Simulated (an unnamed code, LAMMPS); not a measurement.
# A frame of liquid Mg44Si45Fe11 (at. %) from 1500 K, run at 300 K (62 atoms) in motion

Aim: follow a frame of liquid Mg44Si45Fe11 (at. %) from 1500 K, run at 300 K (62 atoms) for a short time with forces from DFT, then look at structure and electrons in the last frame.

Calculated with the unnamed code; Kohn-Sham DFT, PBE, PAW (set soft_2), plane waves.

## 1. The starting structure

The cell holds 62 atoms: 27 Mg, 28 Si and 7 Fe. Cell: a = 11.404 Å, b = 11.404 Å, c = 11.404 Å, α = 90.0°, β = 90.0°, γ = 90.0°. 62 atoms (27 Mg, 28 Si, 7 Fe) placed at random at 2.32 g/cm³, melted at 2000 K for 10 ps at fixed volume with the MEAM Al-Si-Mg-Cu-Fe potential (Jelinek et al., Phys. Rev. B 85, 245102 (2012)). Snapshot at the end of a hold of 10 ps at 1500 K and zero pressure.

Before any run, some limits are plain. The starting topology of bonds comes from the classical model, and needn't be the one that DFT or experiment would give. The cell was made at 1500 K but the dynamics is set to 300 K: the trajectory isn't one at 1500 K. The Brillouin zone is sampled at Γ only, in a cell whose shortest periodic width is 11 Å.

## 2. The classical run that made the cell

A classical potential supplies the starting structure, since it reaches far longer times than DFT.

This step: classical MD, MEAM Al-Si-Mg-Cu-Fe potential (Jelinek et al., Phys. Rev. B 85, 245102 (2012)) (LAMMPS 22 Jul 2025 - Update 4).

in.lmp

```
# melt-quench of Mg27Si28Fe7
units metal
atom_style atomic
boundary p p p
region box block 0 10.9515 0 10.9515 0 10.9515
create_box 3 box
mass 1 24.3050   # Mg
mass 2 28.0850   # Si
mass 3 55.8450   # Fe
create_atoms 1 random 27 83463 NULL overlap 1.99 maxtry 2000
create_atoms 2 random 28 83470 NULL overlap 1.99 maxtry 2000
create_atoms 3 random 7 83477 NULL overlap 1.99 maxtry 2000
pair_style meam
pair_coeff * * library.meam AlS SiS MgS CuS FeS AlSiMgCuFe.meam MgS SiS FeS
neigh_modify delay 0 every 1 check yes
thermo_style custom step time temp pe press density
thermo_modify norm yes
timestep 0.002
thermo 100
min_style cg
minimize 1e-4 1e-4 200 2000
reset_timestep 0
velocity all create 2000 83464 mom yes dist gaussian
fix lim all nve/limit 0.05
fix lan all langevin 2000 2000 0.2 83465 zero yes
thermo 500
run 1000 post no
unfix lim
unfix lan
thermo 833
fix md all nvt temp 2000 2000 0.2
run 5000 post no
unfix md
thermo 833
fix md all npt temp 2000 1500 0.2 iso 0 0 2
run 2500 post no
unfix md
compute msd all msd com yes
thermo 1250
fix md all npt temp 1500 1500 0.2 iso 0 0 2
run 5000 post no
print "== T1500: mean square displacement over the hold $(c_msd[4]:%.2f) A^2"
unfix md
uncompute msd
write_dump all custom T1500.dump id type xs ys zs modify sort id
```

Command:

```console
> lmp -in in.lmp -log none -nocite
```

Numbers of over 12 decimals in the logs are rounded to 6 here.

The log of the run:

```text
LAMMPS (22 Jul 2025 - Update 4)
Created orthogonal box = (0 0 0) to (10.9515 10.9515 10.9515)
Created 27 atoms
Created 28 atoms
Created 7 atoms
   Step          Time           Temp          PotEng         Press         Density
         0   0              0             -1.6475151      202804.91      2.3180682
        39   0.078          0             -2.8025789     -1413.3564      2.3180682
Minimization stats:
  Stopping criterion = energy tolerance
  Energy initial, next-to-last, final =
       -1.647515104865  -2.80247926130629  -2.80257892612616
[... 16 lines left out ...]
   Step          Time           Temp          PotEng         Press         Density
[... 5 lines left out ...]
   Step          Time           Temp          PotEng         Press         Density
[... 2 lines left out ...]
     10000   20             1531.459      -2.7893492      5757.6814      1.9979403
     11250   22.5           1578.102      -2.7404611      12481.476      1.9759292
     12500   25             1259.7205     -2.7479372     -9737.9197      1.8603772
     13500   27             1096.8007     -2.8172498      11722.91       2.0526876
== T1500: mean square displacement over the hold 34.12 A^2
```

## 3. Single point at the start

The forces at the start show how far the geometry lies from a minimum of this functional.

input.yaml

```yaml
crystal:
  lattice:
    - [11.40446, 0.0, 0.0]
    - [0.0, 11.40446, 0.0]
    - [0.0, 0.0, 11.40446]
  atoms:
    - { symbol: Mg, position: [0.88698, 0.54625, 0.97141] }
    - { symbol: Mg, position: [0.47194, 0.33857, 0.05933] }
    - { symbol: Mg, position: [0.4475, 0.19186, 0.80957] }
    - { symbol: Mg, position: [0.06911, 0.1271, 0.21842] }
    - { symbol: Mg, position: [0.59552, 0.58538, 0.08938] }
    - { symbol: Mg, position: [0.81164, 0.22754, 0.69395] }
    - { symbol: Mg, position: [0.41913, 0.00253, 0.13011] }
    - { symbol: Mg, position: [0.38796, 0.41561, 0.54091] }
    - { symbol: Mg, position: [0.24369, 0.42334, 0.22254] }
    - { symbol: Mg, position: [0.96156, 0.84014, 0.15124] }
    - { symbol: Mg, position: [0.5922, 0.66308, 0.5357] }
    - { symbol: Mg, position: [0.16848, 0.45596, 0.97222] }
    - { symbol: Mg, position: [0.2456, 0.99865, 0.52829] }
    - { symbol: Mg, position: [0.28004, 0.24249, 0.38797] }
    - { symbol: Mg, position: [0.81153, 0.28405, 0.01585] }
    - { symbol: Mg, position: [0.04993, 0.16522, 0.66062] }
    - { symbol: Mg, position: [0.16453, 0.46015, 0.60671] }
    - { symbol: Mg, position: [0.2383, 0.78292, 0.30188] }
    - { symbol: Mg, position: [0.99696, 0.76575, 0.71482] }
    - { symbol: Mg, position: [0.82852, 0.48843, 0.71448] }
    - { symbol: Mg, position: [0.18941, 0.09083, 0.92091] }
    - { symbol: Mg, position: [0.88956, 0.6936, 0.39843] }
    - { symbol: Mg, position: [0.44214, 0.4925, 0.81468] }
    - { symbol: Mg, position: [0.20827, 0.76002, 0.95083] }
    - { symbol: Mg, position: [0.32848, 0.83826, 0.71797] }
    - { symbol: Mg, position: [0.57855, 0.95082, 0.72734] }
    - { symbol: Mg, position: [0.7286, 0.90722, 0.01707] }
    - { symbol: Si, position: [0.27158, 0.23295, 0.06297] }
    - { symbol: Si, position: [0.7828, 0.98013, 0.63079] }
    - { symbol: Si, position: [0.99312, 0.19196, 0.89281] }
    - { symbol: Si, position: [0.88598, 0.06311, 0.08504] }
    - { symbol: Si, position: [0.59186, 0.08768, 0.32326] }
    - { symbol: Si, position: [0.85586, 0.40981, 0.3165] }
    - { symbol: Si, position: [0.66197, 0.8946, 0.2958] }
    - { symbol: Si, position: [0.60681, 0.14098, 0.08482] }
    - { symbol: Si, position: [0.00012, 0.39683, 0.16044] }
    - { symbol: Si, position: [0.42911, 0.77006, 0.1254] }
    - { symbol: Si, position: [0.67072, 0.12918, 0.87236] }
    - { symbol: Si, position: [0.34962, 0.6932, 0.51011] }
    - { symbol: Si, position: [0.09592, 0.57136, 0.77478] }
    - { symbol: Si, position: [0.48117, 0.78615, 0.33781] }
    - { symbol: Si, position: [0.8885, 0.76803, 0.93926] }
    - { symbol: Si, position: [0.10868, 0.9325, 0.75138] }
    - { symbol: Si, position: [0.1378, 0.65594, 0.48652] }
    - { symbol: Si, position: [0.55356, 0.38074, 0.30485] }
    - { symbol: Si, position: [0.64038, 0.34848, 0.84217] }
    - { symbol: Si, position: [0.49538, 0.03932, 0.54909] }
    - { symbol: Si, position: [0.24569, 0.29243, 0.83131] }
    - { symbol: Si, position: [0.83602, 0.91953, 0.44372] }
    - { symbol: Si, position: [0.19693, 0.93616, 0.13448] }
    - { symbol: Si, position: [0.82933, 0.22943, 0.44931] }
    - { symbol: Si, position: [0.55492, 0.24152, 0.60629] }
    - { symbol: Si, position: [0.69422, 0.54878, 0.31207] }
    - { symbol: Si, position: [0.93333, 0.50836, 0.49975] }
    - { symbol: Si, position: [0.72828, 0.73618, 0.17498] }
    - { symbol: Fe, position: [0.819, 0.07605, 0.30942], spin: 2.2 }
    - { symbol: Fe, position: [0.4851, 0.20282, 0.42288], spin: 2.2 }
    - { symbol: Fe, position: [0.6843, 0.09478, 0.5007], spin: 2.2 }
    - { symbol: Fe, position: [0.66493, 0.33106, 0.47042], spin: 2.2 }
    - { symbol: Fe, position: [0.44011, 0.96833, 0.38234], spin: 2.2 }
    - { symbol: Fe, position: [0.71298, 0.27352, 0.26858], spin: 2.2 }
    - { symbol: Fe, position: [0.62197, 0.88794, 0.49907], spin: 2.2 }
magnetization:
  spin_polarized: true
kpoints:
  mp_grid: { grid: [1, 1, 1] }
hamiltonian:
  xc: pbe
scf:
  occupations: { method: gaussian, width: 0.05 }
  lower_state_search: "off"
output:
  forces: true
```

Command:

```console
> dft run input.yaml --threads 8 --pin off --max-ram 15872MiB --backend cpu --events-out ev --progress --plain --runs-dir out
```

The log of the run:

```text
Engine: dft, aarch64-unknown-linux-gnu
Pseudopotentials: kind: paw
Pseudopotential: Mg, paw, valence charge 10, recommended cutoff 420 eV (normal), Mg.paw
Pseudopotential: Si, paw, valence charge 4, recommended cutoff 420 eV (normal), Si.paw
Pseudopotential: Fe, paw, valence charge 16, recommended cutoff 420 eV (normal), Fe.paw
[... 5 lines on functional and potentials left out ...]
Crystal: 62 atoms, lattice volume = 1483.284 Å³
Basis set: ecut = 420 eV, 28991 PW (Γ), exchange–correlation on 160×160×160 points (8 copies of the dense FFT grid, shifted against one another)
Bands: 317, of which v1, the nominal top of the filled ones, is band 247 counted from 1 (246 counted from 0)
Symmetry: 1 space group operations
Space group: P1 (ITA 1), of the structure as read, at distance tolerance 1.1e-4 Å
Magnetic group: BNS 1.1 (UNI 1), of the structure as read, at distance tolerance 1.1e-4 Å
k-points: 1
[... 7 lines on functional and potentials left out ...]
Initial density: superposition of atomic densities (chi_scale 0.1, normalization cell)
Starting moments: Σ|m| = 15.4 μB on 7 of 62 sites
Initial wavefunctions: pseudopotential atomic-orbital guess
Functional: x = pbe(κ = 0.804, μ = 0.219515), c = pbe(β = 0.066725)
SCF iter   1: F=—  HF=-101131.628359 eV  |F-HF|=—  |Δ(HF+E_count)|=         —  Δρ=1.11e-1 (↑2.64e-2 ↓1.11e-1)  dr2=8.74e2  dr2_m=2.65e1  M=2.075 μB ∫|m|=4.684 μB  β_m=0.30  ethr=3.10e-3  ⟨swp⟩=6.0  Hψ=2474  notcnv=0  defer=34
preconditioner: auto → Resta (q_TF=auto, 2.271 Å⁻¹)  ε∞=5.8  [insulator: Δε(μ)=0.054 eV  Ē_g=6.557 eV  σ=0.050 eV  W_gap=0.55  n_scr=256 (ndim 8)  ℏωp=14.4 eV  f_vac=0.014  D(μ)=20.37/eV (n_scr^D=92)  ε∞_Penn≈5.8]
spin=Collinear: Resta preconditioning applied to the charge; magnetization (m = ρ↑ − ρ↓) channel mixes plain (no charge-response kernel on spin).
SCF iter   2: F=—  HF=-101221.386520 eV  |F-HF|=—  |Δ(HF+E_count)|=    8.98e1  Δρ=1.99e-1 (↑1.99e-1 ↓1.24e-1)  dr2=3.22e3  dr2_m=1.92e1  M=3.470 μB ∫|m|=4.315 μB  β_m=0.30  ethr=3.10e-3  ⟨swp⟩=5.0  Hψ=1330  notcnv=0  defer=116
preconditioner: auto → Kerker (q_TF=auto, 2.271 Å⁻¹)  [metal: Δε(μ)=0.016 eV  Ē_g=6.446 eV  σ=0.050 eV  W_gap=0.18  n_scr=256 (ndim 8)  ℏωp=14.4 eV  f_vac=0.013  D(μ)=44.32/eV (n_scr^D=304)]
spin=Collinear: Kerker preconditioning applied to the charge; magnetization (m = ρ↑ − ρ↓) channel mixes plain (no charge-response kernel on spin).
SCF iter   3: F=—  HF=-101093.602123 eV  |F-HF|=—  |Δ(HF+E_count)|=    1.28e2  Δρ=4.03e-2 (↑1.50e-2 ↓4.03e-2)  dr2=1.98e2  dr2_m=3.30e0  M=3.501 μB ∫|m|=6.134 μB  β_m=0.30  ethr=3.10e-3  ⟨swp⟩=3.0  Hψ=1274  notcnv=0  defer=113
SCF iter   4: F=—  HF=-101131.581517 eV  |F-HF|=—  |Δ(HF+E_count)|=    3.80e1  Δρ=1.19e-1 (↑1.19e-1 ↓9.67e-2)  dr2=1.99e3  dr2_m=2.06e0  M=4.978 μB ∫|m|=6.926 μB  β_m=0.30  ethr=3.10e-3  ⟨swp⟩=4.5  Hψ=1308  notcnv=0  defer=113
SCF iter   5: F=—  HF=-101089.756423 eV  |F-HF|=—  |Δ(HF+E_count)|=    4.18e1  Δρ=5.86e-2 (↑5.86e-2 ↓4.50e-2)  dr2=2.95e2  dr2_m=1.53e0  M=6.296 μB ∫|m|=8.536 μB  β_m=0.30  ethr=3.10e-3  ⟨swp⟩=3.0  Hψ=1251  notcnv=0  defer=118
SCF iter   6: F=—  HF=-101081.719639 eV  |F-HF|=—  |Δ(HF+E_count)|=    8.04e0  Δρ=1.33e-2 (↑1.33e-2 ↓1.12e-2)  dr2=6.62e0  dr2_m=7.32e-1  M=6.473 μB ∫|m|=9.372 μB  β_m=0.30  ethr=3.10e-3  ⟨swp⟩=4.0  Hψ=1820  notcnv=0  defer=113
SCF iter   7: F=—  HF=-101084.890932 eV  |F-HF|=—  |Δ(HF+E_count)|=    3.17e0  Δρ=4.40e-2 (↑3.20e-2 ↓4.40e-2)  dr2=1.59e2  dr2_m=1.60e0  M=9.014 μB ∫|m|=11.275 μB  β_m=1.00  ethr=1.34e-3  ⟨swp⟩=4.0  Hψ=1794  notcnv=0  defer=108
SCF iter   8: F=—  HF=-101087.905667 eV  |F-HF|=—  |Δ(HF+E_count)|=    3.01e0  Δρ=5.39e-2 (↑4.10e-2 ↓5.39e-2)  dr2=2.48e2  dr2_m=8.22e-1  M=11.591 μB ∫|m|=13.903 μB  β_m=1.00  ethr=1.34e-3  ⟨swp⟩=4.0  Hψ=1393  notcnv=0  defer=113
SCF iter   9: F=—  HF=-101082.147660 eV  |F-HF|=—  |Δ(HF+E_count)|=    5.76e0  Δρ=2.96e-2 (↑1.20e-2 ↓2.96e-2)  dr2=3.84e1  dr2_m=1.55e0  M=7.737 μB ∫|m|=11.115 μB  β_m=0.30  ethr=1.34e-3  ⟨swp⟩=3.5  Hψ=1547  notcnv=0  defer=110
SCF iter  10: F=—  HF=-101081.916809 eV  |F-HF|=—  |Δ(HF+E_count)|=   2.31e-1  Δρ=1.83e-2 (↑9.80e-3 ↓1.83e-2)  dr2=1.57e1  dr2_m=6.47e-1  M=8.194 μB ∫|m|=11.655 μB  β_m=0.30  ethr=1.34e-3  ⟨swp⟩=3.0  Hψ=665  notcnv=0  defer=110
[...]
spin-set hold released at iteration 16 (site moments' squared step at or under half its running peak, from the soft ceiling on): the magnetisation degrees of freedom join the quasi-Newton model from the next iteration; the mixer history was flushed
[...]
SCF iter  45: F=—  HF=-101082.041685 eV  |F-HF|=—  |Δ(HF+E_count)|=   7.03e-7  Δρ=2.53e-5 (↑1.07e-5 ↓2.53e-5)  dr2=1.99e-5  dr2_m=1.53e-6  M=10.799 μB ∫|m|=16.086 μB  β_m=0.30  ethr=4.67e-9  ⟨swp⟩=2.0  Hψ=654  notcnv=0  defer=114
SCF iter  46: F=—  HF=-101082.041686 eV  |F-HF|=—  |Δ(HF+E_count)|=   9.31e-7  Δρ=2.63e-5 (↑9.94e-6 ↓2.63e-5)  dr2=2.17e-5  dr2_m=1.36e-6  M=10.800 μB ∫|m|=16.085 μB  β_m=0.25  ethr=4.02e-9  ⟨swp⟩=2.0  Hψ=617  notcnv=0  defer=114
SCF iter  47: F=—  HF=-101082.041688 eV  |F-HF|=—  |Δ(HF+E_count)|=   1.14e-6  Δρ=1.85e-5 (↑8.57e-6 ↓1.85e-5)  dr2=1.33e-5  dr2_m=5.82e-7  M=10.804 μB ∫|m|=16.084 μB  β_m=0.19  ethr=4.02e-9  ⟨swp⟩=2.0  Hψ=671  notcnv=0  defer=114
SCF iter  48: F=—  HF=-101082.041687 eV  |F-HF|=—  |Δ(HF+E_count)|=   2.80e-7  Δρ=6.43e-6 (↑4.17e-6 ↓6.43e-6)  dr2=6.76e-7  dr2_m=2.85e-7  M=10.805 μB ∫|m|=16.084 μB  β_m=0.54  ethr=2.68e-9  ⟨swp⟩=2.0  Hψ=560  notcnv=0  defer=114
SCF iter  49: F=—  HF=-101082.041688 eV  |F-HF|=—  |Δ(HF+E_count)|=   4.05e-7  Δρ=7.07e-6 (↑4.12e-6 ↓7.07e-6)  dr2=2.04e-6  dr2_m=1.43e-7  M=10.806 μB ∫|m|=16.083 μB  β_m=0.54  ethr=1.37e-10  ⟨swp⟩=2.0  Hψ=863  notcnv=0  defer=114
SCF iter  50: F=—  HF=-101082.041688 eV  |F-HF|=—  |Δ(HF+E_count)|=   6.21e-7  Δρ=1.78e-5 (↑7.64e-6 ↓1.78e-5)  dr2=1.33e-5  dr2_m=4.31e-7  M=10.808 μB ∫|m|=16.083 μB  β_m=0.37  ethr=1.37e-10  ⟨swp⟩=2.5  Hψ=1017  notcnv=0  defer=114  recentre
SCF iter  51: F=—  HF=-101082.041688 eV  |F-HF|=—  |Δ(HF+E_count)|=   1.72e-7  Δρ=7.26e-6 (↑2.94e-6 ↓7.26e-6)  dr2=2.06e-6  dr2_m=1.05e-7  M=10.808 μB ∫|m|=16.082 μB  β_m=0.30  ethr=1.37e-10  ⟨swp⟩=2.5  Hψ=1013  notcnv=0  defer=114
SCF iter  52: F=—  HF=-101082.041688 eV  |F-HF|=—  |Δ(HF+E_count)|=   1.13e-7  Δρ=4.71e-6 (↑2.50e-6 ↓4.71e-6)  dr2=9.11e-7  dr2_m=4.47e-8  M=10.809 μB ∫|m|=16.081 μB  β_m=0.27  ethr=1.37e-10  ⟨swp⟩=2.0  Hψ=926  notcnv=0  defer=114
SCF iter  53: F=—  HF=-101082.041688 eV  |F-HF|=—  |Δ(HF+E_count)|=   9.02e-8  Δρ=4.58e-6 (↑2.46e-6 ↓4.58e-6)  dr2=1.03e-6  dr2_m=3.48e-8  M=10.810 μB ∫|m|=16.081 μB  β_m=0.19  ethr=1.37e-10  ⟨swp⟩=2.0  Hψ=712  notcnv=0  defer=114
SCF iter  54: F=-101082.041688 eV  HF=-101082.041688 eV  |F-HF|=5.56e-8  |Δ(HF+E_count)|=  6.40e-10  Δρ=1.73e-6 (↑1.04e-6 ↓1.73e-6)  dr2=9.56e-8  dr2_m=1.47e-8  M=10.811 μB ∫|m|=16.081 μB  ethr=2.02e-11  ⟨swp⟩=2.0  Hψ=1718  notcnv=0
SCF 1 converged in 54 iterations: F = -101082.041688 eV  dr2 = 9.56e-8
  greatest PAW one-centre occupation: 1.002 electrons in one spin orbital (limit 2), on the Fe atom at site 55 (counted from 0), in its partial waves of l = 1
SCF converged after 54 iterations
Magnetization: 10.8105 μB (252.4053 up, 241.5947 down)
Absolute magnetization: 16.0986 μB (∫|ρ↑−ρ↓|, with the PAW one-centre terms)
Spin contamination: 2.2241 ħ² per cell (⟨S²⟩ above its minimum at these occupations)
Per-site moments (μB) at R_I (Å): [(0.00317734, 1.054258), (0.00108732, 1.065644), (-0.00612393, 1.065657), (0.00798879, 1.107485), (-0.00194105, 1.027370), [...]
Free energy (F): -101082.041688 eV
Harris-Foulkes:  -101082.041688 eV  (|F-HF|=5.56e-8)
Internal energy: -101081.987714 eV  (E = F + TS)
E sigma→0 (E₀):  -101082.014701 eV
Entropy (-TS):   -0.053974 eV (-0.871 meV/atom)
Fermi energy:    5.148080 eV
--- Per-component energies (eV) ---
  E_band       = -12744.763199
  E_kinetic    = 5553.449643
  E_local      = -89753.297376  (includes V_loc(G=0)·N_el)
  E_nonlocal   = 4846.363178
  E_hartree    = 36434.176083
  E_xc         = -3104.728004
  E_vxc        = -3315.606680  (∫ρ·V_xc dr)
  E_paw        = -31822.404323  (= ΣΔE_a)
  E_vpaw       = -2944.079874  (= ΣTr[D̂ρ^β])
  E_aug_tail   = 0.006212  (compensation charges beyond the density's cutoff)
  E_ewald      = -23235.553127
  E_smearing   = -0.053974  (= −TS)
  E_closure    = 0.000000  (closes the sum)
  Σ components = -101082.041688   (vs F -101082.041688, Δ=0.00e0)
--- Forces (eV/Å), atoms counted from 1 ---
  atom   1  Mg     0.49110977    -0.61789114     0.44386233
  atom   2  Mg     0.55664990     0.38232576     0.31015647
  atom   3  Mg     0.05417636    -0.33061839    -0.17131898
  atom   4  Mg     0.14390779     0.50173164     0.19792810
  atom   5  Mg    -0.97009369    -0.70280710    -0.50918683
  atom   6  Mg    -0.60488329    -0.27914586     0.12557646
  atom   7  Mg     0.31754872     0.50599468     0.12769214
  atom   8  Mg     1.21162057     0.05954822    -0.39137507
  atom   9  Mg    -0.15034564     0.37560541     0.02441082
  atom  10  Mg     0.30138922     0.03953665     0.10093538
  atom  11  Mg     0.04779418    -0.55614926    -0.11258110
  atom  12  Mg    -0.32102187     0.28153268     0.10987309
  atom  13  Mg    -0.30308428     0.13923321    -0.03464391
  atom  14  Mg    -1.26596230    -0.64802898    -0.08453135
[...]
atom  61  Fe    -0.11535889    -1.62988421    -0.61534068
  atom  62  Fe     0.29842994     0.00614438    -0.22898533
  max |Σ_I F_I| component: 4.99e-5 eV/Å
```

Run time: 57 s. Hardware: 8 threads of Arm Neoverse V1, shared host; peak memory 2.7 GiB.

In the SCF lines HF is the Harris–Foulkes energy and dr2 the Hartree energy of the density residual, in eV; the loop may stop once dr2 is under the threshold and the program's other checks hold. Hψ counts applications of the Hamiltonian.

The run gave:

```
free energy            : -101082.0417 eV
free energy per atom   : -1630.3555 eV/atom
SCF cycles             : 54
r.m.s. force component : 0.6328 eV/Å
longest force          : 2.618 eV/Å
Fermi energy           : 5.148 eV
total moment           : 10.81 μB
absolute moment        : 16.1 μB
```

The r.m.s. force component of 0.63 eV/Å sets the starting point.

Length of the force by element:

```csv
element,coordination,atoms,mean length of the force (eV/Å),spread,least,most
Fe,all,7,1.23,0.482,0.376,1.79
Mg,all,27,0.825,0.525,0.234,2.20
Si,all,28,0.980,0.586,0.201,2.62
```

(Continued in part 2 of 3.)

[Logs are printed without paths, hosts, clocks, repeated set-up lines and the standing remarks that a program may print on its own settings, such as how far it seeks lower states.]

[Hosts, paths, dates, database ids (printed as entryN), source tags and the programs' standing remarks are cut or masked in the printed files.]
